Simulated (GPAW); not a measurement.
Entries from a set of simulations; values are calculated unless marked as measured.

```
TlCl (Pm-3m): G0W0 with GPAW, start to end
1.0
     3.83400    0.00000    0.00000
     0.00000    3.83400    0.00000
     0.00000    0.00000    3.83400
Tl Cl
1 1
Direct
  0.00000 0.00000 0.00000
  0.50000 0.50000 0.50000
# method: DFT, LDA, plane waves, PAW (and 1 further level or step)
# program: GPAW 26.7.0
# settings of one run: cutoff 450 eV, GPAW PAW setups 1.2.1 data release, 4×4×4 k-mesh, nbands 137
# cost: 3 runs, 30 s in all on 4 MPI ranks of Arm Neoverse V2, shared host (the runs of this entry)
# notes: The database entry behind the starting cell differs from later determinations by our own check (0.1 to 0.3 % short, probably kX units). The cell and positions come from the Crystallography Open Database and are kept as given unless a step says otherwise. Limits: no spin-orbit coupling. Bands and cutoff are finite, so the gap is not at the basis limit. The miss can reach some tenths of an eV and take either sign; the mesh is an error of its own. The 4×4×4 mesh is coarse for this cell, which bears on the long-range parts of exchange and screening.
# LDA gap: 1.82 eV, direct
# G0W0 gap on the mesh: 2.97 eV
# GW settings: 4×4×4 mesh, 127 bands, screening to 100 eV, Godby-Needs plasmon pole
# known limits: not at the basis limit; no spin-orbit coupling; coarse k mesh
```

[Paths, hosts, dates, memory and timing lines, banners, echoed tables and standing remarks are left out of the program output.]

[Logs are printed without paths, hosts, clocks, repeated set-up lines and the standing remarks that a program may print on its own settings, such as how far it seeks lower states.]

[Runs of the session that timed out or met a known fault of the program may be left out.]

[Hosts, paths, dates, database ids (printed as entryN), source tags and the programs' standing remarks are cut or masked in the printed files.]
